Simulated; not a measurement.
# R-3 (COD entry) BaTiB2O6, displaced supercell (120 atoms): repeated cells from small to large, part 2 of 3

Wanted: cost and convergence against size for R-3 (COD entry) BaTiB2O6, displaced supercell (120 atoms).

Kohn-Sham DFT, PBE, PAW (set soft_2), plane waves.

The cell: 12 Ba, 12 Ti, 24 B and 72 O. No spin–orbit coupling is included.

So far. Step 4 (Support functions, 120 atoms): The energy lies 10.1 meV/atom above the dense-mesh reference, and 5.1 meV/atom below plane waves of the same size, an offset between the two bases that leaves the sampling error alike. Step 5 (Plane waves, 480 atoms): The energy lies 0.0827 meV/atom above the dense-mesh reference.

## Step 6: Support functions, 480 atoms

The repeated cell is solved at Γ in support functions.

This step: Kohn-Sham DFT, PBE, PAW (set soft_2), localised support functions (medium).

Contents of input.yaml:

```yaml
crystal:
  lattice:
    - [10.041, -0.0502, 0.0]
    - [-5.06398, 8.72086, 0.0]
    - [0.0, 0.0, 16.3844]
  atoms:
    [... the 120 atom lines of step 2 ...]
  supercell: [2, 2, 1]
kpoints:
  mp_grid: { grid: [1, 1, 1] }
hamiltonian:
  xc: pbe
scf:
  occupations: { method: fermi_dirac, width: 0.05 }
  eigensolver: { kind: { support_functions: { accuracy: medium } } }
  max_iter: 150
output:
  forces: true
  eigenvalues: true
```

Run with:

```bash
dft run input.yaml --threads 32 --pin off --max-ram 92160MiB --backend cuda --events-out ev --progress --plain --runs-dir out --max-vram 78GiB
```

Run time: 30 s. Hardware: 1 × NVIDIA GB200 with 32 threads of Arm Neoverse V2, shared host; peak memory 2 GiB.

That memory is the host's; the program planned up to 13.6 GiB on the GPU.

The program repeats the typed cell 2×2×1 times, 480 atoms in all; totals in the log are those of the whole repeated cell, and force differences are taken after averaging over the copies of each atom.

It converged in 14 SCF cycles; the log is left out.

The energy lies 4.88 meV/atom below the dense-mesh reference, and 5.0 meV/atom below plane waves of the same size, an offset between the two bases that leaves the sampling error alike.

## Step 7: Plane waves, 1080 atoms

The cell is repeated and solved at Γ in plane waves, whose cost grows towards the cube of the size.

This step: Kohn-Sham DFT, PBE, PAW (set soft_2), plane waves.

input.yaml, the sections that differ from step 6:

```yaml
crystal:
  lattice:
    - [10.041, -0.0502, 0.0]
    - [-5.06398, 8.72086, 0.0]
    - [0.0, 0.0, 16.3844]
  atoms:
    [... the 120 atom lines of step 2 ...]
  supercell: [3, 3, 1]
scf:
  occupations: { method: fermi_dirac, width: 0.05 }
# kpoints, hamiltonian, output: as in step 6
```

The log of the run:

```text
projector tables: rebuilt, as memory chose (as under --projector-tables rebuilt)
[...]
GPU FFT provider: cuFFT
GPU libraries: cuBLAS 13.8.1, cuFFT 12.4.0, cuSOLVER 12.3.2
[...]
Crystal: 1080 atoms, lattice volume = 12874.984 Å³
Basis set: ecut = 420 eV, 251771 PW (Γ), exchange–correlation on 432×432×240 points (8 copies of the dense FFT grid, shifted against one another)
Bands: 4536, of which v1, the nominal top of the filled ones, is band 3456 counted from 1 (3455 counted from 0)
Symmetry: 9 space group operations
[...]
k-points: 1
[...]
GPU buffer pool allocated for 5598720 grid points (all kernels)
[...]
GPU projectors: on the FFT box's points about the atoms, with room for 7041600 of them (8 bands a pass); a geometry past the room, sums that fail their trial, or a want of GPU memory keeps the tables, and a block in half precision can take them where they are the faster
[...]
SCF iter   1: F=—  HF=-1315280.252797 eV  |F-HF|=—  |Δ(HF+E_count)|=         —  Δρ=2.37e-3  dr2=5.27e-1  ethr=1.77e-3  ⟨swp⟩=6.0  Hψ=25049  notcnv=0  defer=601
[...]
SCF iter   5: F=—  HF=-1315280.400490 eV  |F-HF|=—  |Δ(HF+E_count)|=   1.27e-3  Δρ=1.26e-4  dr2=2.48e-3  ethr=1.20e-7  ⟨swp⟩=2.0  Hψ=7022  notcnv=0  defer=226
[...]
SCF iter  10: F=—  HF=-1315280.432429 eV  |F-HF|=—  |Δ(HF+E_count)|=   6.04e-7  Δρ=1.13e-6  dr2=1.34e-7  ethr=3.19e-11  ⟨swp⟩=2.0  Hψ=7019  notcnv=0  defer=226
SCF iter  11: F=-1315280.432429 eV  HF=-1315280.432429 eV  |F-HF|=3.17e-8  |Δ(HF+E_count)|=   1.82e-7  Δρ=7.02e-7  dr2=5.76e-8  ethr=1.45e-12  ⟨swp⟩=13.0  Hψ=15984  notcnv=0
SCF 1 converged in 11 iterations: F = -1315280.432429 eV  dr2 = 5.76e-8
[...]
SCF converged after 11 iterations
Free energy (F): -1315280.432429 eV
[...]
Internal energy: -1315280.432429 eV  (E = F + TS)
E sigma→0 (E₀):  -1315280.432429 eV
Entropy (-TS):   -0.000000 eV (-0.000 meV/atom)
Fermi energy:    8.219124 eV
[...]
Σ components = -1315280.432429   (vs F -1315280.432429, Δ=0.00e0)
--- Forces (eV/Å), atoms counted from 1 ---
  atom   1  Ba     0.10952260    -0.09093436    -0.13257537
  atom   2  Ba     0.35416608     0.02558445    -0.17826724
  atom   3  Ba    -0.11014629    -0.49072240    -0.22626973
  atom   4  Ti     0.13728157    -0.81631994     1.85615292
  atom   5  Ti    -0.67774665     0.12294655    -0.49511987
  atom   6  Ti     0.18702126    -1.19500861    -0.87822863
  [... forces on the other 1074 atoms ...]
  max |Σ_I F_I| component: 8.43e-5 eV/Å
--- Band table (eV) ---
[... left out ...]
```

Elapsed: 49 s, on 1 × NVIDIA GB200 with 32 threads; peak memory 3.4 GiB.

That memory is the host's; the program planned up to 76.1 GiB on the GPU.

The program repeats the typed cell 3×3×1 times, 1080 atoms in all; totals in the log are those of the whole repeated cell, and force differences are taken after averaging over the copies of each atom.

The energy lies 0.009 meV/atom below the dense-mesh reference.

## Step 8: Support functions, 1080 atoms

The repeated cell is solved at Γ in support functions.

This step: Kohn-Sham DFT, PBE, PAW (set soft_2), localised support functions (medium).

input.yaml, as its differences from that of step 7:

```diff
@@ -14,2 +14,4 @@
   occupations: { method: fermi_dirac, width: 0.05 }
+  eigensolver: { kind: { support_functions: { accuracy: medium } } }
+  max_iter: 150
 output:
```

The log of the run:

```text
[...]
GPU FFT provider: cuFFT
GPU libraries: cuBLAS 13.8.1, cuFFT 12.4.0, cuSOLVER 12.3.2
[...]
Crystal: 1080 atoms, lattice volume = 12874.984 Å³
Basis set: ecut = 464 eV, 292247 PW (Γ), exchange–correlation on 450×450×240 points (8 copies of the dense FFT grid, shifted against one another)
Bands: 4148, of which v1, the nominal top of the filled ones, is band 3456 counted from 1 (3455 counted from 0)
Symmetry: 1 space group operations
k-points: 1
[...]
GPU buffer pool allocated for 6075000 grid points (all kernels)
[...]
SCF iter   1: F=—  HF=-1314992.304073 eV  |F-HF|=—  |Δ(HF+E_count)|=         —  Δρ=7.48e-2  dr2=7.06e2  ethr=1.00e-1
[...]
SCF iter  14: F=—  HF=-1315285.133791 eV  |F-HF|=—  |Δ(HF+E_count)|=   1.13e-5  Δρ=4.02e-6  dr2=8.10e-6  ethr=5.20e-10  κ⁻¹=3.2e-5(r=7)
SCF iter  15: F=-1315285.133789 eV  HF=-1315285.133790 eV  |F-HF|=1.41e-6  |Δ(HF+E_count)|=   6.67e-7  Δρ=2.94e-6  dr2=2.12e-6  ethr=1.17e-10
SCF 1 converged in 15 iterations: F = -1315285.792180 eV  dr2 = 2.12e-6
[...]
SCF converged after 15 iterations
[...]
Free energy (F): -1315285.792180 eV
[...]
Internal energy: -1315285.792179 eV  (E = F + TS)
E sigma→0 (E₀):  -1315285.792180 eV
Entropy (-TS):   -0.000000 eV (-0.000 meV/atom)
Fermi energy:    8.220520 eV
[...]
Σ components = -1315285.792180   (vs F -1315285.792180, Δ=0.00e0)
--- Forces (eV/Å), atoms counted from 1 ---
  atom   1  Ba     0.10970610    -0.09234653    -0.13190618
  atom   2  Ba     0.35410490     0.02504430    -0.17936596
  atom   3  Ba    -0.11176132    -0.49047112    -0.22751187
  atom   4  Ti     0.13743910    -0.81548157     1.85600711
  atom   5  Ti    -0.67716300     0.12419939    -0.49615731
  atom   6  Ti     0.18713155    -1.19616286    -0.87735817
  [... forces on the other 1074 atoms ...]
  max |Σ_I F_I| component: 6.62e-2 eV/Å
--- Band table (eV) ---
[... left out ...]
```

The job ended after 58 s (1 × NVIDIA GB200 with 32 threads; peak memory 4.1 GiB; 1.8 min of CPU time).

That memory is the host's; the program planned up to 28.3 GiB on the GPU.

The program repeats the typed cell 3×3×1 times, 1080 atoms in all; totals in the log are those of the whole repeated cell, and force differences are taken after averaging over the copies of each atom.

The program notes that the correction for the support functions is uncertain.

The energy lies 4.97 meV/atom below the dense-mesh reference, and 5.0 meV/atom below plane waves of the same size, an offset between the two bases that leaves the sampling error alike.

## Step 9: Truncated density matrix, 1080 atoms

Cutting the density matrix at a range is meant to remove the step that grows fastest with size; it needs a cell with a gap.

This step: Kohn-Sham DFT, PBE, PAW (set soft_2), localised support functions (medium), truncated density matrix.

input.yaml, the sections that differ from step 8:

```yaml
scf:
  occupations: { method: fermi_dirac, width: 0.05 }
  eigensolver:
    kind:
      support_functions: { accuracy: medium, density_matrix: { truncated: {} } }
    mixed_precision: true
  max_iter: 150
output:
  forces: true
# crystal, kpoints, hamiltonian: as in step 8
```

The log of the run:

```text
[...]
GPU FFT provider: cuFFT
GPU libraries: cuBLAS 13.8.1, cuFFT 12.4.0, cuSOLVER 12.3.2
[...]
Crystal: 1080 atoms, lattice volume = 12874.984 Å³
Basis set: ecut = 464 eV, 292247 PW (Γ), exchange–correlation on 450×450×240 points (8 copies of the dense FFT grid, shifted against one another)
Bands: 3555, of which v1, the nominal top of the filled ones, is band 3456 counted from 1 (3455 counted from 0)
Symmetry: 1 space group operations
k-points: 1
[...]
GPU buffer pool allocated for 6075000 grid points (all kernels)
[...]
SCF iter   1: F=—  HF=-1315017.533467 eV  |F-HF|=—  |Δ(HF+E_count)|=         —  Δρ=7.60e-2  dr2=7.30e2  ethr=1.00e-1
[...]
SCF iter  14: F=—  HF=-1315285.275873 eV  |F-HF|=—  |Δ(HF+E_count)|=   3.32e-2  Δρ=7.91e-6  dr2=1.72e-5  ethr=8.33e-10  κ⁻¹=1.8e-5(r=7)
SCF iter  15: F=-1315285.275932 eV  HF=-1315285.275936 eV  |F-HF|=3.67e-6  |Δ(HF+E_count)|=   6.33e-5  Δρ=4.01e-6  dr2=5.81e-6  ethr=2.49e-10
WARN: states of the grid below an occupied one that the support functions miss were sought only among those that the levels near the highest filled one couple to: one that couples little to each, as a local one in a large cell, is not found (with such a state the run ended in a higher one, [...]
SCF 1 converged in 15 iterations: F = -1315285.794869 eV  dr2 = 5.81e-6
[...]
SCF converged after 15 iterations
[...]
Free energy (F): -1315285.794869 eV
[...]
Internal energy: -1315285.794869 eV  (E = F + TS)
E sigma→0 (E₀):  -1315285.794869 eV
Entropy (-TS):   -0.000000 eV (-0.000 meV/atom)
Fermi energy:    8.220081 eV
[...]
Σ components = -1315285.794869   (vs F -1315285.794869, Δ=0.00e0)
--- Forces (eV/Å), atoms counted from 1 ---
  atom   1  Ba     0.10896982    -0.09163960    -0.13236624
  atom   2  Ba     0.35421913     0.02539631    -0.17880905
  atom   3  Ba    -0.11069932    -0.49034508    -0.22687160
  atom   4  Ti     0.13737651    -0.81533406     1.85466324
  atom   5  Ti    -0.67632015     0.12402130    -0.49547713
  atom   6  Ti     0.18709962    -1.19555011    -0.87641203
  [... forces on the other 1074 atoms ...]
  max |Σ_I F_I| component: 1.47e-2 eV/Å
```

It took 67 s on 1 × NVIDIA GB200 with 32 threads; peak memory 3.7 GiB; 1.8 min of CPU time.

That memory is the host's; the program planned up to 29.9 GiB on the GPU.

The program repeats the typed cell 3×3×1 times, 1080 atoms in all; totals in the log are those of the whole repeated cell, and force differences are taken after averaging over the copies of each atom.

The program notes that the search for missed states was only partial.

The energy lies 4.97 meV/atom below the dense-mesh reference, and 5.0 meV/atom below plane waves of the same size, an offset between the two bases that leaves the sampling error alike.

## Step 10: Support functions, 2160 atoms

The repeated cell is solved at Γ in support functions.

This step: Kohn-Sham DFT, PBE, PAW (set soft_2), localised support functions (medium).

Contents of input.yaml:

```yaml
crystal:
  lattice:
    - [10.041, -0.0502, 0.0]
    - [-5.06398, 8.72086, 0.0]
    - [0.0, 0.0, 16.3844]
  atoms:
    [... the 120 atom lines of step 2 ...]
  supercell: [3, 3, 2]
kpoints:
  mp_grid: { grid: [1, 1, 1] }
hamiltonian:
  xc: pbe
scf:
  occupations: { method: fermi_dirac, width: 0.05 }
  eigensolver: { kind: { support_functions: { accuracy: medium } } }
  max_iter: 150
output:
  forces: true
  eigenvalues: true
```

It took 3.8 min on 1 × NVIDIA GB200 with 32 threads; peak memory 7.7 GiB; 5.4 min of CPU time.

That memory is the host's; the program planned up to 59.6 GiB on the GPU.

The program repeats the typed cell 3×3×2 times, 2160 atoms in all; totals in the log are those of the whole repeated cell, and force differences are taken after averaging over the copies of each atom.

It converged in 17 SCF cycles; the log is left out.

The energy lies 4.98 meV/atom below the dense-mesh reference.

## Step 11: Truncated density matrix, 2160 atoms

Cutting the density matrix at a range is meant to remove the step that grows fastest with size; it needs a cell with a gap.

This step: Kohn-Sham DFT, PBE, PAW (set soft_2), localised support functions (medium), truncated density matrix.

input.yaml, the sections that differ from step 10:

```yaml
scf:
  occupations: { method: fermi_dirac, width: 0.05 }
  eigensolver:
    kind:
      support_functions: { accuracy: medium, density_matrix: { truncated: {} } }
    mixed_precision: true
  max_iter: 150
output:
  forces: true
# crystal, kpoints, hamiltonian: as in step 10
```

Wall time 56 s (1 × NVIDIA GB200 with 32 threads); peak memory 7 GiB.

That memory is the host's; the program planned up to 70 GiB on the GPU.

The program repeats the typed cell 3×3×2 times, 2160 atoms in all; totals in the log are those of the whole repeated cell, and force differences are taken after averaging over the copies of each atom.

It converged in 17 SCF cycles; the log is left out.

The energy lies 4.98 meV/atom below the dense-mesh reference.

## Step 12: Support functions, 3840 atoms

The repeated cell is solved at Γ in support functions.

This step: Kohn-Sham DFT, PBE, PAW (set soft_2), localised support functions (medium).

input.yaml, the sections that differ from step 11:

```yaml
crystal:
  lattice:
    - [10.041, -0.0502, 0.0]
    - [-5.06398, 8.72086, 0.0]
    - [0.0, 0.0, 16.3844]
  atoms:
    [... the 120 atom lines of step 2 ...]
  supercell: [4, 4, 2]
scf:
  occupations: { method: fermi_dirac, width: 0.05 }
  eigensolver: { kind: { support_functions: { accuracy: medium } } }
  max_iter: 150
# kpoints, hamiltonian, output: as in step 11
```

The log of the run:

```text
[...]
GPU FFT provider: cuFFT
GPU libraries: cuBLAS 13.8.1, cuFFT 12.4.0, cuSOLVER 12.3.2
[...]
Crystal: 3840 atoms, lattice volume = 45777.722 Å³
Basis set: ecut = 464 eV, 1038909 PW (Γ), exchange–correlation on 600×600×480 points (8 copies of the dense FFT grid, shifted against one another)
Bands: 14746, of which v1, the nominal top of the filled ones, is band 12288 counted from 1 (12287 counted from 0)
Symmetry: 1 space group operations
k-points: 1
[...]
GPU buffer pool allocated for 21600000 grid points (all kernels)
[...]
SCF iter   1: F=—  HF=-4675528.173099 eV  |F-HF|=—  |Δ(HF+E_count)|=         —  Δρ=7.48e-2  dr2=2.51e3  ethr=1.00e-1
[...]
SCF iter  16: F=—  HF=-4676569.804490 eV  |F-HF|=—  |Δ(HF+E_count)|=   1.22e-1  Δρ=1.36e-5  dr2=8.69e-5  ethr=3.63e-10  κ⁻¹=2.0e-5(r=7)
SCF iter  17: F=-4676569.804457 eV  HF=-4676569.804458 eV  |F-HF|=1.16e-6  |Δ(HF+E_count)|=   3.28e-5  Δρ=2.84e-6  dr2=3.87e-6  ethr=3.53e-10
SCF 1 converged in 17 iterations: F = -4676571.736265 eV  dr2 = 3.87e-6
[...]
SCF converged after 17 iterations
[...]
Free energy (F): -4676571.736265 eV
[...]
Internal energy: -4676571.736264 eV  (E = F + TS)
E sigma→0 (E₀):  -4676571.736264 eV
Entropy (-TS):   -0.000001 eV (-0.000 meV/atom)
Fermi energy:    8.218188 eV
[...]
Σ components = -4676571.736265   (vs F -4676571.736265, Δ=0.00e0)
--- Forces (eV/Å), atoms counted from 1 ---
  atom   1  Ba     0.10964083    -0.09197008    -0.13209840
  atom   2  Ba     0.35437968     0.02490944    -0.17923712
  atom   3  Ba    -0.11141923    -0.49037748    -0.22708952
  atom   4  Ti     0.13706212    -0.81520709     1.85521096
  atom   5  Ti    -0.67656297     0.12403382    -0.49558548
  atom   6  Ti     0.18686857    -1.19606884    -0.87712867
  [... forces on the other 3834 atoms ...]
  max |Σ_I F_I| component: 2.50e-1 eV/Å
--- Band table (eV) ---
[... left out ...]
  guard bands above this table: 2135 of the run's 14746 bands (output.publish_guard_bands: true publishes all)
```

It took 7.8 min on 1 × NVIDIA GB200 with 32 threads; peak memory 19 GiB.

That memory is the host's; the program planned up to 73.8 GiB on the GPU.

The program repeats the typed cell 4×4×2 times, 3840 atoms in all; totals in the log are those of the whole repeated cell, and force differences are taken after averaging over the copies of each atom.

The energy lies 4.98 meV/atom below the dense-mesh reference.

[end of part 2 of 3]

[Logs are printed without paths, hosts, clocks, repeated set-up lines and the standing remarks that a program may print on its own settings, such as how far it seeks lower states.]

[Hosts, paths, dates, database ids (printed as entryN), source tags and the programs' standing remarks are cut or masked in the printed files.]
